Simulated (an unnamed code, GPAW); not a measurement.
# Cost against accuracy in the optics of MgNiTe2 (model structure), part 2 of 2

How far do the settings move the optical read-outs of MgNiTe2 (model structure)? The structure is a model built here, which may or may not match a known phase. It was built so: 1 of the 2 Ni atoms of the cell replaced by Mg in the P6_3/mmc structure of NiTe. The cell is first relaxed with the unnamed code.

GPAW 26.7.0; DFT, PBE, plane-wave PAW (GPAW data sets), scalar-relativistic, RPA, optical limit.

So far. Step 3 (Ground state): There are states at the Fermi level within the smearing, so the occupations stay smeared and the carriers get a Drude term.

### Step 7. Tetrahedron sum

Tetrahedron integration interpolates energies linearly between mesh points.

df.py reads:

```python
from gpaw.response.df import DielectricFunction

df = DielectricFunction('full.gpw', frequencies={'type': 'nonlinear', 'domega0': 0.03, 'omega2': 8},
                        ecut=80,
                        eta=0.1,
                        nbands=62,
                        integrationmode='tetrahedron integration',
                        rate=0.1,
                        txt='df.txt')
for direction in ['x']:
    df.get_dielectric_function(xc='RPA', direction=direction, filename=f'df_{direction}.csv')
```

Command:

```bash
> OMP_NUM_THREADS=1 python df.py
```

Numbers of over 12 decimals in the logs are rounded to 6 here.

The program printed:

```text
Using integrator: TetrahedronIntegrator
NonLinearFrequencyDescriptor(from 0.000 to 106.549 eV, 546 points)
Nonperiodic BCs:  [False False False]
Using integrator: TetrahedronIntegrator
NonLinearFrequencyDescriptor(from 0.000 to 106.549 eV, 546 points)
Nonperiodic BCs:  [False False False]
Using integrator: TetrahedronIntegrator

Calculating chi0 body with:
    Ground state adapter containing:
    Number of spins: 2
    Number of kpoints: 864
    Number of irreducible kpoints: 100
    Number of completely occupied states: 17
    Number of partially occupied states: 20

[...]
In total 12 allowed symmetries.

100 groups of equivalent kpoints. 88.425926% reduction.

Calculating drude chi0 with:
    Number of frequency points:546
    Plasma frequency decay rate: 0.1 eV

    Ground state adapter containing:
    Number of spins: 2
    Number of kpoints: 864
    Number of irreducible kpoints: 100
    Number of completely occupied states: 17
    Number of partially occupied states: 20

Symmetries of q_c:
    Direct symmetries (Uq -> q): 12
    Indirect symmetries (TUq -> q): 0
In total 12 allowed symmetries.

100 groups of equivalent kpoints. 88.425926% reduction.

Plasma frequency:
[[3.64+0.j 0.  +0.j 0.  +0.j]
 [0.  +0.j 3.64+0.j 0.  -0.j]
 [0.  +0.j 0.  +0.j 4.53+0.j]]
```

Numbers from this step:

| Property | Result |
| --- | --- |
| centre of weight of the strongest loss peak in the window | 17.33 eV |

The tetrahedron sum gives smoother curves; where it departs from the point sum, at least one of the two isn't converged on this mesh.

The Im ε has structure finer than the step of the table below, so its rows give means over 1 eV, whole bins alone (the curve runs from 0.305 to 25.9 eV). Peaks (eV: height): tetrahedron sum 4.4: 9.58.

The runs together. Im ε against photon energy; means over each step:

```csv
photon energy (eV),base run,tetrahedron sum
1,32.2,39.4
2,9.02,9.55
3,6.73,6.53
4,8.12,8.27
5,7.59,7.67
6,7.04,6.95
7,5.12,5.25
8,3.56,3.64
9,2.32,2.39
10,1.63,1.68
11,1.15,1.17
12,1.03,1.06
13,0.833,0.821
14,0.643,0.648
15,0.472,0.484
16,0.412,0.415
17,0.347,0.352
18,0.290,0.297
19,0.294,0.287
20,0.243,0.246
21,0.226,0.224
22,0.194,0.199
23,0.186,0.187
24,0.182,0.181
25,0.172,0.171
```

The centre of weight of the strongest loss peak goes from 17.0 to 17.3 eV.

### Step 8. Broadening, 0.3 eV

Only the lines' width or shape changes, not the transitions.

df.py, as its differences from that of step 7:

```diff
@@ -4,5 +4,4 @@
                         ecut=80,
-                        eta=0.1,
+                        eta=0.3,
                         nbands=62,
-                        integrationmode='tetrahedron integration',
                         rate=0.1,
```

Command:

```bash
> OMP_NUM_THREADS=1 python df.py
```

The program printed:

```text
Using integrator: PointIntegrator
NonLinearFrequencyDescriptor(from 0.000 to 106.549 eV, 546 points)
Nonperiodic BCs:  [False False False]
Using integrator: PointIntegrator
NonLinearFrequencyDescriptor(from 0.000 to 106.549 eV, 546 points)
Nonperiodic BCs:  [False False False]
Using integrator: PointIntegrator

Calculating chi0 body with:
    Ground state adapter containing:
    Number of spins: 2
    Number of kpoints: 864
    Number of irreducible kpoints: 100
    Number of completely occupied states: 17
    Number of partially occupied states: 20

[...]
Integral kind: spectral function wings

Calculating drude chi0 with:
    Number of frequency points:546
    Plasma frequency decay rate: 0.1 eV

    Ground state adapter containing:
    Number of spins: 2
    Number of kpoints: 864
    Number of irreducible kpoints: 100
    Number of completely occupied states: 17
    Number of partially occupied states: 20

Symmetries of q_c:
    Direct symmetries (Uq -> q): 12
    Indirect symmetries (TUq -> q): 0
In total 12 allowed symmetries.

100 groups of equivalent kpoints. 88.425926% reduction.

Integral kind: intraband
Plasma frequency:
[[3.08-0.j 0.  +0.j 0.  +0.j]
 [0.  +0.j 3.08-0.j 0.  +0.j]
 [0.  +0.j 0.  +0.j 4.52+0.j]]
```

This step gave:

```
centre of weight of the strongest loss peak in the window : 17.05 eV
```

The runs together. Table of Im ε by photon energy; read off at these points:

```csv
photon energy (eV),base run,"broadening, 0.3 eV"
0.5,87.5,51.6
1.0,20.9,23.3
2.0,9.13,9.21
3.0,6.53,6.79
4.0,7.58,7.66
5.0,7.06,7.13
6.0,6.52,6.54
7.0,5.27,5.03
8.0,3.70,3.58
9.0,2.40,2.40
10.0,1.65,1.71
11.0,1.13,1.22
12.0,1.08,1.07
13.0,0.817,0.857
14.0,0.669,0.678
15.0,0.484,0.510
16.0,0.403,0.434
17.0,0.344,0.366
18.0,0.272,0.307
19.0,0.288,0.300
20.0,0.243,0.256
21.0,0.231,0.236
22.0,0.196,0.205
23.0,0.187,0.194
24.0,0.179,0.186
25.0,0.180,0.178
```

The centre of weight of the strongest loss peak goes from 17.0 to 17.1 eV.

### Step 9. The ladder

Missteps, static runs and runs along another axis are left out of this table.

Results by setting:

```csv
no.,run,centre of weight of the strongest loss peak in the window (eV)
1,"dielectric function, RPA",17.00
2,tetrahedron sum,17.33
3,"broadening, 0.3 eV",17.05
```

### Step 10. Results

* centre of weight of the strongest loss peak in the window, first axis: 17.0 eV

The centre of weight of the loss peak moves most in “tetrahedron sum” (+2 %). It changes by under 1 % in “broadening, 0.3 eV”. The carriers' damping of 0.1 eV is typed, not computed; it shapes the response at the lowest energies. Spin-orbit coupling is left out although heavy atoms are present. The magnetic state comes from one start and need not be the lowest. The curves end at 26 eV, about where the summed bands run out. The cell grew by 14 % in the relaxation, which can come from the guessed start or, where layers or molecules are weakly bound, from the missing dispersion term; a larger cell lowers ε. In this version of GPAW the matrix elements of the optical limit are incomplete, which can lower ε − 1 by up to a tenth where first-row anions or d states rule, and shift it by more in d metals. GPAW's carrier term has the form −ωp²/(ω + i·rate)², which damps like twice the rate and fails at low energy, so the curves leave the lowest energies out. In the base run the sum runs over mesh points 0.17 Å⁻¹ apart with no interpolation, so peaks are partly noise of the mesh, and the Drude plasma energy, a sum over the Fermi surface, isn't converged.

[Machine, clock and banner lines and Python warnings are left out of the logs.]

[Logs are printed without paths, hosts, clocks, repeated set-up lines and the standing remarks that a program may print on its own settings, such as how far it seeks lower states.]

[Hosts, paths, dates, database ids (printed as entryN), source tags and the programs' standing remarks are cut or masked in the printed files.]
